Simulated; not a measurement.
# MgO (Fm-3m): Mg_i (8-fold void), q = +1

One charge state (+1) of a self-interstitial in MgO (Fm-3m), run in a cell of 54 host atoms with 1 Mg put in.

Calculated with an electronic-structure code; plane-wave PAW DFT, r2SCAN; relaxation and single points of a defect supercell at fixed charge in a uniform background.

**1. The structure**

The cell holds 55 atoms: 28 Mg and 27 O. Cell: a = 8.925 Å, b = 8.925 Å, c = 8.925 Å, α = 60.0°, β = 60.0°, γ = 60.0°. It derives from MgO (space group Fm-3m). Nearest the centre at fractional (0.250, 0.250, 0.917): Mg55 at 0.00 Å, Mg25 at 1.82 Å, O2 at 1.82 Å, Mg19 at 1.82 Å, O24 at 1.82 Å, O12 at 1.82 Å, Mg7 at 1.82 Å, Mg29 at 1.82 Å. The cell carries charge +1.

As a file:

```xyz
55
Lattice="0.0000 6.3112 6.3112 6.3112 0.0000 6.3112 6.3112 6.3112 0.0000" Properties=species:S:1:pos:R:3 pbc="T T T"
Mg    0.0000    0.0000    0.0000
O     2.1037    2.1037    2.1037
Mg    2.1037    2.1037    0.0000
O     4.2075    4.2075    2.1037
Mg    4.2075    4.2075    0.0000
O     6.3112    6.3112    2.1037
Mg    2.1037    0.0000    2.1037
O     4.2075    2.1037    4.2075
Mg    4.2075    2.1037    2.1037
O     6.3112    4.2075    4.2075
Mg    6.3112    4.2075    2.1037
O     8.4150    6.3112    4.2075
Mg    4.2075    0.0000    4.2075
O     6.3112    2.1037    6.3112
Mg    6.3112    2.1037    4.2075
O     8.4150    4.2075    6.3112
Mg    8.4150    4.2075    4.2075
O    10.5187    6.3112    6.3112
Mg    0.0000    2.1037    2.1037
O     2.1037    4.2075    4.2075
Mg    2.1037    4.2075    2.1037
O     4.2075    6.3112    4.2075
Mg    4.2075    6.3112    2.1037
O     6.3112    8.4150    4.2075
Mg    2.1037    2.1037    4.2075
O     4.2075    4.2075    6.3112
Mg    4.2075    4.2075    4.2075
O     6.3112    6.3112    6.3112
Mg    6.3112    6.3112    4.2075
O     8.4150    8.4150    6.3112
Mg    4.2075    2.1037    6.3112
O     6.3112    4.2075    8.4150
Mg    6.3112    4.2075    6.3112
O     8.4150    6.3112    8.4150
Mg    8.4150    6.3112    6.3112
O    10.5187    8.4150    8.4150
Mg    0.0000    4.2075    4.2075
O     2.1037    6.3112    6.3112
Mg    2.1037    6.3112    4.2075
O     4.2075    8.4150    6.3112
Mg    4.2075    8.4150    4.2075
O     6.3112   10.5187    6.3112
Mg    2.1037    4.2075    6.3112
O     4.2075    6.3112    8.4150
Mg    4.2075    6.3112    6.3112
O     6.3112    8.4150    8.4150
Mg    6.3112    8.4150    6.3112
O     8.4150   10.5187    8.4150
Mg    4.2075    4.2075    8.4150
O     6.3112    6.3112   10.5187
Mg    6.3112    6.3112    8.4150
O     8.4150    8.4150   10.5187
Mg    8.4150    8.4150    8.4150
O    10.5187   10.5187   10.5187
Mg    7.3631    7.3631    3.1556
```

Screening for the image-charge correction: ε∞ = 3.24, ε0 = 10.37, from a response run on this crystal (DFPT, PBEsol) at that run's own cell.

The cell's shortest repeat is 8.9 Å.

The total moment is held at 1 μB.

**2. Geometry, r2SCAN**

Random displacements of about 0.05 Å break the site symmetry at the start, so that the relaxation can reach a distorted minimum if there is one. Forces are taken at one point at (¼, ¼, ¼). The cell holds 1 electron fewer than the neutral one, with a uniform background that keeps it neutral on the whole. The electron count is odd, so at least one spin is unpaired; this run locks the moment at 1 μB.

The input, qp1_M1.relax/input.yaml:

```yaml
crystal:
  lattice:
    - [0.0, 2.10374764, 2.10374764]
    - [2.10374764, 0.0, 2.10374764]
    - [2.10374764, 2.10374764, 0.0]
  atoms:
    - { symbol: Mg, position: [0.0, 0.0, 0.0] }
    - { symbol: O, position: [0.5, 0.5, 0.5] }
  supercell: [3, 3, 3]
  defects: [{ interstitial: { symbol: Mg, position: [0.25, 0.25, 0.916667] } }]
total_charge: 1
basis:
  ecutwfc: 500
  xc_grid: 2
hamiltonian:
  xc: r2scan
  pseudopotentials: { kind: paw, paw: { folder: soft_1 } }
kpoints:
  mp_grid: { grid: [1, 1, 1], shift: [0.25, 0.25, 0.25] }
magnetization:
  spin_polarized: true
  initial_magnetization: 1
  spin_locking: { lock_magnetization: hard }
scf:
  occupations: { method: fixed }
  max_iter: 80
output:
  forces: true
  charged_corrections: { epsilon: 3.24, static_epsilon: 10.37 }
relax:
  f_tol: 0.02
  max_steps: 80
  random_displacement: { amplitude: 0.05, seed: 1105 }
checkpoint:
  write: "../qp1_M1.relax.run"
  compress: false
  write_wavefunctions: true
  write_every: 100000
```

Command:

```
dft run input.yaml --threads 4 --pin off --max-ram 7536MiB --backend cpu --events-out ev --progress --plain --runs-dir out
```

Numbers of over 12 decimals in the logs are rounded to 6 here.

Output:

```text
[... repeated set-up lines and file paths are left out, and long positions are rounded to six places ...]
Warning: This run holds its total moment fixed (magnetization.spin_locking.lock_magnetization: hard) and mixes its density by anderson or broyden (scf.mixing.algorithm, typed or taken by auto). [...]
Engine: dft, x86_64-unknown-linux-gnu
Pseudopotentials: kind: paw
Pseudopotential: Mg, paw, valence charge 10, recommended cutoff 500 eV (meta_gga), soft_1/Mg.paw
Pseudopotential: O, paw, valence charge 6, recommended cutoff 500 eV (meta_gga), soft_1/O.paw
Functional definition: r2SCAN
  parameter k0 = 0.174
  parameter k1 = 0.065
  parameter a1 = 4.9479
  exchange = r2scan_x(k0 = k0, k1 = k1, a1 = a1)
  correlation = r2scan_c
Crystal: 55 atoms, lattice volume = 502.776 Å³
Basis set: ecut = 500 eV, 12675 PW (Γ), exchange–correlation on 144×144×144 points (8 copies of the dense FFT grid, shifted against one another)
Bands: 276, of which v1, the nominal top of the filled ones, is band 221 counted from 1 (220 counted from 0)
Symmetry: 1 space group operations
k-points: 1
Non-local potential: Mg, projectors of the file, l = 0: 3, l = 1: 2, l = 2: 1
Non-local potential: O, projectors of the file, l = 0: 2, l = 1: 2, l = 2: 1
PAW form: soft (Blöchl's): semilocal exchange-correlation on the pseudo side does not see the compensation charge
PAW frozen core: Mg, regenerated for the run's functional (the file was generated under x = pbe(κ = 0.804, μ = 0.219515), c = pbe(β = 0.066725))
PAW frozen core: O, regenerated for the run's functional (the file was generated under x = pbe(κ = 0.804, μ = 0.219515), c = pbe(β = 0.066725))
PAW one-centre angular grid: Mg, 302 points (default); XC on 224 Gauss nodes
PAW one-centre angular grid: O, 302 points (default); XC on 160 Gauss nodes
Initial density: superposition of atomic densities (chi_scale 0.1, normalization cell, long waves kept (reshape's long-wave potential 0.26 eV rms))
Starting moments: Σ|m| = 1 μB on 55 of 55 sites
Initial wavefunctions: pseudopotential atomic-orbital guess
Functional: x = r2scan, c = r2scan; τ floored in thin density (d = 2e-4 eV/Å³)
SCF iter   1: F=—  HF=-69363.798706 eV  |F-HF|=—  |Δ(HF+E_count)|=         —  Δρ=4.41e-2 (↑4.03e-2 ↓4.41e-2)  dr2=2.08e1  dr2_τ=4.97e-1  dr2_m=3.58e-2  M=1.000 μB ∫|m|=1.001 μB  β_m=1.20  ethr=3.10e-3  ⟨swp⟩=5.0  Hψ=1806  notcnv=0  defer=102
preconditioner: auto → Resta (q_TF=auto, 2.669 Å⁻¹)  ε∞=3.1  [insulator: Δε(μ)=1.877 eV  Ē_g=16.505 eV  n_scr=168 (ndim 8)  ℏωp=23.9 eV  f_vac=0.000  ε∞_Penn≈3.1]
spin=Collinear: Resta preconditioning applied to the charge; magnetization (m = ρ↑ − ρ↓) channel mixes plain (no charge-response kernel on spin).
SCF iter   2: F=—  HF=-69368.599639 eV  |F-HF|=—  |Δ(HF+E_count)|=    4.80e0  Δρ=2.97e-2 (↑2.97e-2 ↓2.92e-2)  dr2=1.07e1  dr2_τ=8.47e-2  dr2_m=1.29e-3  M=1.000 μB ∫|m|=1.054 μB  β_m=1.20  ethr=3.10e-3  ⟨swp⟩=3.0  Hψ=1041  notcnv=0  defer=104  κ⁻¹=1.0e0(r=1)
SCF iter   3: F=—  HF=-69372.481925 eV  |F-HF|=—  |Δ(HF+E_count)|=    3.88e0  Δρ=9.15e-3 (↑8.54e-3 ↓9.15e-3)  dr2=1.05e0  dr2_τ=2.05e-2  dr2_m=4.96e-3  M=1.000 μB ∫|m|=1.055 μB  β_m=1.20  ethr=2.42e-3  ⟨swp⟩=3.5  Hψ=856  notcnv=0  defer=106  κ⁻¹=8.0e-2(r=2)
SCF iter   4: F=—  HF=-69373.470362 eV  |F-HF|=—  |Δ(HF+E_count)|=   9.88e-1  Δρ=4.60e-3 (↑4.36e-3 ↓4.60e-3)  dr2=1.89e-1  dr2_τ=3.67e-3  dr2_m=9.15e-4  M=1.000 μB ∫|m|=1.040 μB  β_m=1.20  ethr=2.37e-4  ⟨swp⟩=3.0  Hψ=907  notcnv=0  defer=105  κ⁻¹=6.4e-3(r=3)
SCF iter   5: F=—  HF=-69373.566076 eV  |F-HF|=—  |Δ(HF+E_count)|=   9.57e-2  Δρ=1.71e-3 (↑1.71e-3 ↓1.48e-3)  dr2=2.38e-2  dr2_τ=4.09e-4  dr2_m=1.62e-3  M=1.000 μB ∫|m|=1.034 μB  β_m=1.20  ethr=4.29e-5  ⟨swp⟩=3.0  Hψ=904  notcnv=0  defer=107  κ⁻¹=2.8e-3(r=4)
SCF iter   6: F=—  HF=-69373.586056 eV  |F-HF|=—  |Δ(HF+E_count)|=   2.00e-2  Δρ=5.19e-4 (↑5.19e-4 ↓5.17e-4)  dr2=2.23e-3  dr2_τ=7.38e-5  dr2_m=2.27e-5  M=1.000 μB ∫|m|=1.035 μB  β_m=1.20  ethr=5.41e-6  ⟨swp⟩=2.5  Hψ=902  notcnv=0  defer=107  κ⁻¹=2.3e-4(r=5)
SCF iter   7: F=—  HF=-69373.590266 eV  |F-HF|=—  |Δ(HF+E_count)|=   4.21e-3  Δρ=3.05e-4 (↑3.04e-4 ↓3.05e-4)  dr2=6.99e-4  dr2_τ=2.57e-5  dr2_m=2.94e-6  M=1.000 μB ∫|m|=1.037 μB  β_m=1.20  ethr=5.07e-7  ⟨swp⟩=2.0  Hψ=997  notcnv=0  defer=107  κ⁻¹=3.1e-5(r=6)
SCF iter   8: F=—  HF=-69373.592550 eV  |F-HF|=—  |Δ(HF+E_count)|=   2.28e-3  Δρ=1.29e-4 (↑1.29e-4 ↓1.27e-4)  dr2=1.43e-4  dr2_τ=4.60e-6  dr2_m=5.81e-7  M=1.000 μB ∫|m|=1.036 μB  β_m=1.20  ethr=1.59e-7  ⟨swp⟩=2.0  Hψ=863  notcnv=0  defer=107  κ⁻¹=7.3e-6(r=7)
SCF iter   9: F=—  HF=-69373.592869 eV  |F-HF|=—  |Δ(HF+E_count)|=   3.19e-4  Δρ=3.69e-5 (↑3.69e-5 ↓3.60e-5)  dr2=1.19e-5  dr2_τ=3.30e-7  dr2_m=2.92e-7  M=1.000 μB ∫|m|=1.036 μB  β_m=1.20  ethr=3.23e-8  ⟨swp⟩=2.0  Hψ=896  notcnv=0  defer=107  κ⁻¹=1.8e-6(r=8)
SCF iter  10: F=—  HF=-69373.592881 eV  |F-HF|=—  |Δ(HF+E_count)|=   1.18e-5  Δρ=1.93e-5 (↑1.93e-5 ↓1.92e-5)  dr2=2.21e-6  dr2_τ=7.75e-8  dr2_m=1.57e-8  M=1.000 μB ∫|m|=1.036 μB  β_m=1.20  ethr=2.27e-9  ⟨swp⟩=3.0  Hψ=1441  notcnv=0  κ⁻¹=2.4e-7(r=8)
SCF iter  11: F=-69373.592889 eV  HF=-69373.592887 eV  |F-HF|=2.01e-6  |Δ(HF+E_count)|=   5.97e-6  Δρ=9.69e-6 (↑9.68e-6 ↓9.69e-6)  dr2=5.54e-7  dr2_τ=2.44e-8  dr2_m=6.61e-9  M=1.000 μB ∫|m|=1.036 μB  ethr=5.00e-10  ⟨swp⟩=3.0  Hψ=1373  notcnv=0
SCF 1 converged in 11 iterations: F = -69373.592889 eV  dr2 = 5.54e-7
  greatest PAW one-centre occupation: 1.000 electrons in one spin orbital (limit 2), on the Mg atom at site 54 (counted from 0), in its partial waves of l = 1
relax step   1: F+E_penalty+E_count = -69373.59288892 eV  Δ(F+E_penalty+E_count) = +0.000e0 eV  max|allowed force component| = 7.239e0 eV/Å  Δτ_max = 0.0000 Å  (11 SCF iters, dr2 threshold 1.00e-5 eV, accepted)
[... the SCF cycles and remarks between the steps are left out from here to the last step ...]
relax step   2: F+E_penalty+E_count = -69378.94691600 eV  Δ(F+E_penalty+E_count) = -5.354e0 eV  max|allowed force component| = 4.016e0 eV/Å  Δτ_max = 0.1594 Å  (8 SCF iters, dr2 threshold 1.00e-4 eV, accepted)
relax step   3: F+E_penalty+E_count = -69381.69197057 eV  Δ(F+E_penalty+E_count) = -2.745e0 eV  max|allowed force component| = 1.151e0 eV/Å  Δτ_max = 0.2000 Å  (8 SCF iters, dr2 threshold 1.00e-4 eV, accepted)
relax step   4: F+E_penalty+E_count = -69381.98391365 eV  Δ(F+E_penalty+E_count) = -2.919e-1 eV  max|allowed force component| = 2.895e-2 eV/Å  Δτ_max = 0.1030 Å  (7 SCF iters, dr2 threshold 1.00e-4 eV, accepted)
relax step   5: F+E_penalty+E_count = -69381.98391456 eV  Δ(F+E_penalty+E_count) = -9.150e-7 eV  max|allowed force component| = 2.937e-2 eV/Å  Δτ_max = 0.0000 Å  (5 SCF iters, accepted)
SCF iter   1: F=—  HF=-69381.983591 eV  |F-HF|=—  |Δ(HF+E_count)|=         —  Δρ=3.51e-4 (↑3.31e-4 ↓3.51e-4)  dr2=1.17e-3  dr2_τ=2.23e-3  dr2_m=4.72e-6  M=1.000 μB ∫|m|=1.031 μB  β_m=1.20  ethr=4.67e-6  ⟨swp⟩=5.0  Hψ=983  notcnv=0  defer=107
SCF iter   2: F=—  HF=-69381.983527 eV  |F-HF|=—  |Δ(HF+E_count)|=   6.42e-5  Δρ=2.40e-4 (↑2.40e-4 ↓2.39e-4)  dr2=5.58e-4  dr2_τ=1.27e-5  dr2_m=1.65e-7  M=1.000 μB ∫|m|=1.031 μB  β_m=1.20  ethr=2.66e-7  ⟨swp⟩=2.0  Hψ=1035  notcnv=0  defer=107  κ⁻¹=1.0e0(r=1)
SCF iter   3: F=—  HF=-69381.983643 eV  |F-HF|=—  |Δ(HF+E_count)|=   1.16e-4  Δρ=1.28e-4 (↑1.25e-4 ↓1.28e-4)  dr2=1.53e-4  dr2_τ=3.72e-6  dr2_m=1.15e-7  M=1.000 μB ∫|m|=1.031 μB  β_m=1.20  ethr=1.26e-7  ⟨swp⟩=2.0  Hψ=866  notcnv=0  defer=101  κ⁻¹=6.1e-2(r=2)
SCF iter   4: F=—  HF=-69381.983733 eV  |F-HF|=—  |Δ(HF+E_count)|=   9.09e-5  Δρ=3.69e-5 (↑3.68e-5 ↓3.69e-5)  dr2=1.60e-5  dr2_τ=2.68e-7  dr2_m=3.32e-8  M=1.000 μB ∫|m|=1.031 μB  β_m=1.20  ethr=3.47e-8  ⟨swp⟩=2.0  Hψ=872  notcnv=0  defer=94  κ⁻¹=3.4e-3(r=3)
SCF iter   5: F=—  HF=-69381.984326 eV  |F-HF|=—  |Δ(HF+E_count)|=   5.93e-4  Δρ=1.43e-5 (↑1.43e-5 ↓1.16e-5)  dr2=1.67e-6  dr2_τ=2.70e-8  dr2_m=3.52e-8  M=1.000 μB ∫|m|=1.031 μB  β_m=1.20  ethr=3.62e-9  ⟨swp⟩=2.0  Hψ=888  notcnv=0  defer=94  κ⁻¹=3.6e-4(r=4)
SCF iter   6: F=—  HF=-69381.984327 eV  |F-HF|=—  |Δ(HF+E_count)|=   5.82e-7  Δρ=9.45e-6 (↑7.82e-6 ↓9.45e-6)  dr2=7.22e-7  dr2_τ=1.27e-8  dr2_m=8.52e-9  M=1.000 μB ∫|m|=1.031 μB  β_m=1.20  ethr=3.78e-10  ⟨swp⟩=2.0  Hψ=680  notcnv=0  defer=94  κ⁻¹=1.0e-4(r=5)
SCF iter   7: F=—  HF=-69381.984327 eV  |F-HF|=—  |Δ(HF+E_count)|=   3.87e-7  Δρ=2.07e-6 (↑2.07e-6 ↓1.77e-6)  dr2=4.06e-8  dr2_τ=9.54e-10  dr2_m=1.09e-9  M=1.000 μB ∫|m|=1.031 μB  β_m=1.20  ethr=2.27e-11  ⟨swp⟩=2.0  Hψ=1842  notcnv=0  κ⁻¹=1.2e-5(r=6)
SCF iter   8: F=-69381.984327 eV  HF=-69381.984327 eV  |F-HF|=1.76e-8  |Δ(HF+E_count)|=   3.17e-8  Δρ=1.08e-6 (↑1.08e-6 ↓1.05e-6)  dr2=1.25e-8  dr2_τ=2.38e-10  dr2_m=3.25e-11  M=1.000 μB ∫|m|=1.031 μB  ethr=9.20e-12  ⟨swp⟩=3.0  Hψ=1142  notcnv=0
SCF 6 converged in 8 iterations: F = -69381.984327 eV  dr2 = 1.25e-8
relax step   6: F+E_penalty+E_count = -69381.98432736 eV  Δ(F+E_penalty+E_count) = -4.128e-4 eV  max|allowed force component| = 1.760e-2 eV/Å  Δτ_max = 0.0097 Å  (8 SCF iters, accepted)
NSCF: frozen V_eff on 1 k-points
the band table was solved once a step of the walk had ended and its energy, with any forces and stress, was formed, with the checks that follow a solve (2260 applications of the Hamiltonian). They found nothing against the state; [...]
iter 1 solved again at ethr=2.83e-12 eV; its pass at ethr=3.10e-3 eV (dr2=1.25e-8 eV) is discarded
SCF iter   1: F=—  HF=-69381.984327 eV  |F-HF|=—  |Δ(HF+E_count)|=         —  Δρ=1.08e-6 (↑1.08e-6 ↓1.05e-6)  dr2=1.25e-8  dr2_τ=2.39e-10  dr2_m=3.19e-11  M=1.000 μB ∫|m|=1.031 μB  β_m=1.20  ethr=2.83e-12  ⟨swp⟩=2.0  Hψ=1854  notcnv=0
SCF iter   2: F=-69381.984327 eV  HF=-69381.984327 eV  |F-HF|=1.03e-8  |Δ(HF+E_count)|=   9.28e-9  Δρ=7.81e-7 (↑7.75e-7 ↓7.81e-7)  dr2=6.57e-9  dr2_τ=1.30e-10  dr2_m=1.57e-12  M=1.000 μB ∫|m|=1.031 μB  ethr=2.83e-12  ⟨swp⟩=2.0  Hψ=1001  notcnv=0
SCF 7 converged in 2 iterations: F = -69381.984327 eV  dr2 = 6.57e-9
NSCF: frozen V_eff on 1 k-points
the band table was solved once a step of the walk had ended and its energy, with any forces and stress, was formed, with the checks that follow a solve (1582 applications of the Hamiltonian). They found nothing against the state; [...]
SCF converged after 2 iterations
Stability not checked: this state was not tested for a lower state beside it, because the mixer in use, unlike msr1, does not test its closes by its own steps (another_mixer; see scf.mixing.algorithm and scf.lower_state_search)
Magnetization: 1.0000 μB (221.0000 up, 220.0000 down)
Absolute magnetization: 1.0302 μB (∫|ρ↑−ρ↓|, with the PAW one-centre terms)
Spin contamination: 0.0002 ħ² per cell (⟨S²⟩ above its minimum at these occupations)
Per-site moments (μB) at R_I (Å): [(0.00459761, 0.858493), (0.016793, 0.760901), (0.00492887, 0.858648), [... 52 left out ...]
Free energy (F): -69381.984327 eV
Harris-Foulkes:  -69381.984327 eV  (|F-HF|=1.03e-8)
Internal energy: -69381.984327 eV  (E = F + TS)
E sigma→0 (E₀):  -69381.984327 eV
Fermi energy:    13.821717 (↑ 13.821717, ↓ 7.947264) eV
--- Per-component energies (eV) ---
  E_band       = -8625.882200
  E_kinetic    = 6690.925443
  E_local      = -47049.647764  (includes V_loc(G=0)·N_el)
  E_nonlocal   = 6857.099114
  E_hartree    = 15668.095406
  E_xc         = -2691.860779
  E_vxc        = -3877.886249  (∫ρ·V_xc dr)
  E_paw        = -12967.446170  (= ΣΔE_a)
  E_vpaw       = -2829.887885  (= ΣTr[D̂ρ^β])
  E_aug_tail   = 0.007323  (compensation charges beyond the density's cutoff)
  E_vtau       = 247.317017  (kinetic-family band-sum trace: ∫τ·v_τ [+ j·A + Jᵃ·Aᵃ] dr)
  E_ewald      = -35887.560665
  E_core_change = -1.596236  (= ΣΔE_core)
  E_smearing   = -0.000000  (= −TS)
  E_closure    = -0.000000  (closes the sum)
  E_deformation_potential = 18.821053  (in the stress; not in F)
  Σ components = -69381.984327   (vs F -69381.984327, Δ=0.00e0)
--- Forces (eV/Å), atoms counted from 1 ---
  atom   1  Mg     0.00162621    -0.00015876     0.00790331
  atom   2  O      0.00018739    -0.00385095    -0.00458630
  [... 3 atoms left out ...]
  atom   6  O     -0.00148746    -0.00241939    -0.00828533
  atom   7  Mg    -0.00268639    -0.00207114     0.00120880
  atom   8  O      0.01658403    -0.01401259    -0.00848187
  [... 3 atoms left out ...]
  atom  12  O      0.00887462    -0.00895543    -0.00125831
  [... 6 atoms left out ...]
  atom  19  Mg     0.00008765    -0.00032761     0.00651839
  [... 4 atoms left out ...]
  atom  24  O     -0.01286200     0.01359323     0.00684708
  atom  25  Mg    -0.00709997     0.00114540     0.00361006
  [... 3 atoms left out ...]
  atom  29  Mg     0.00177949     0.00464530     0.00032548
  [... 25 atoms left out ...]
  atom  55  Mg     0.00793728    -0.00286868    -0.00781613
  max |Σ_I F_I| component: 1.72e-2 eV/Å
--- Charged-cell corrections in eV (Makov–Payne, q = +1.000 e, ε = 10.370) ---
  F (periodic)     = -69381.984327  (uncorrected; the corrections below are reported, never added to it)
  E_corr1          = +0.252188  (monopole, q²α_M/2εL)
  F Makov-Payne    = -69381.732139  (F + E_corr1; no measured alignment; for a localised charge, not one spread in a band: unchecked)
  no potential alignment in this run, which stands beside a crystal: run the host's input off dft write-host-input, and read the two finished runs by dft place-levels (neither reads a slab, a wire or a sheet, whose cell leaves a vacuum)
--- Band table (eV) ---
  k-point 0 ↑: bands = ["-67.6390", "-67.5127", "-67.5076", "-67.5049", [... 268 left out ...] "21.4668", "21.5302", "21.6539", "21.7605"]
  k-point 0 ↓: bands = ["-67.6305", "-67.5041", "-67.4988", "-67.4962", [... 268 left out ...] "21.5342", "21.5985", "21.7289", "21.8261"]
--- Relaxed structure (6 steps of the walk, 6 accepted, 0 SCFs on fresh bases) ---
  F+E_penalty+E_count = -69381.98432736 eV   max|allowed force component| = 1.760e-2 eV/Å
  atoms:
    - { symbol: Mg, position: [-0.001090, -0.001610, 0.000237] }
    - { symbol: O, position: [0.166402, 0.165849, 0.169489] }
    [... 3 atoms left out ...]
    - { symbol: O, position: [0.166481, 0.165985, 0.831882] }
    - { symbol: Mg, position: [-0.055331, 0.352132, 0.018227] }
    - { symbol: O, position: [0.166008, 0.503253, 0.169310] }
    [... 3 atoms left out ...]
    - { symbol: O, position: [0.166481, 0.503412, 0.831856] }
    [... 6 atoms left out ...]
    - { symbol: Mg, position: [0.352692, -0.055987, 0.018265] }
    [... 4 atoms left out ...]
    - { symbol: O, position: [0.504007, 0.165845, 0.831784] }
    - { symbol: Mg, position: [0.352854, 0.352559, 0.018581] }
    [... 3 atoms left out ...]
    - { symbol: Mg, position: [0.352674, 0.352200, 0.610055] }
    [... 25 atoms left out ...]
    - { symbol: Mg, position: [0.251072, 0.250351, 0.916374] }
```

Run time: 3 min. Hardware: 4 threads of Intel Xeon Platinum 8259CL at 2.50GHz (Skylake/Cascade Lake), shared host; peak memory 2.5 GiB; 12 min of CPU time.

Relaxation path:

| step | energy less that of the first step (eV) | largest force component (eV/Å) |
| --- | --- | --- |
| 1 | 0.0000 | 7.2393 |
| 2 | -5.3540 | 4.0156 |
| 3 | -8.0991 | 1.1512 |
| 4 | -8.3910 | 0.0290 |
| 5 | -8.3910 | 0.0294 |
| 6 | -8.3914 | 0.0176 |

The atoms that moved most (Å, from the sites as typed, ahead of the random displacement, the mean shift of all atoms taken out):

| atom | dx | dy | dz | length |
| --- | --- | --- | --- | --- |
| Mg25 | 0.240 | 0.238 | 0.238 | 0.414 |
| Mg19 | -0.237 | 0.235 | -0.237 | 0.410 |
| Mg29 | -0.237 | -0.237 | 0.235 | 0.410 |
| Mg7 | 0.235 | -0.236 | -0.237 | 0.409 |
| O8 | 0.038 | 0.010 | 0.010 | 0.041 |
| O38 | 0.009 | -0.010 | -0.038 | 0.040 |
| O30 | 0.010 | 0.010 | 0.038 | 0.040 |
| O14 | -0.010 | 0.009 | -0.038 | 0.040 |

The largest force component ends at 0.0176 eV/Å, within the tolerance of 0.02 eV/Å. The energy fell by 8.39 eV, counted from the randomly displaced start.

Neighbours of Mg55 at the end:

| atom | distance (Å) |
| --- | --- |
| O24 | 1.843 |
| O12 | 1.844 |
| O2 | 1.845 |
| O6 | 1.847 |
| Mg25 | 2.231 |
| Mg29 | 2.232 |
| Mg19 | 2.232 |
| Mg7 | 2.233 |

[end of part 1 of 2]

[Logs are printed without paths, hosts, clocks, repeated set-up lines and the standing remarks that a program may print on its own settings, such as how far it seeks lower states.]

[Hosts, paths, dates, database ids (printed as entryN), source tags and the programs' standing remarks are cut or masked in the printed files.]

[A defect's name tells the site on which it was built; relaxed atoms can leave that site.]

[For some hosts the program warned that the k-mesh of the response run may be too coarse for force constants and the static dielectric constant; such warnings are not shown here.]
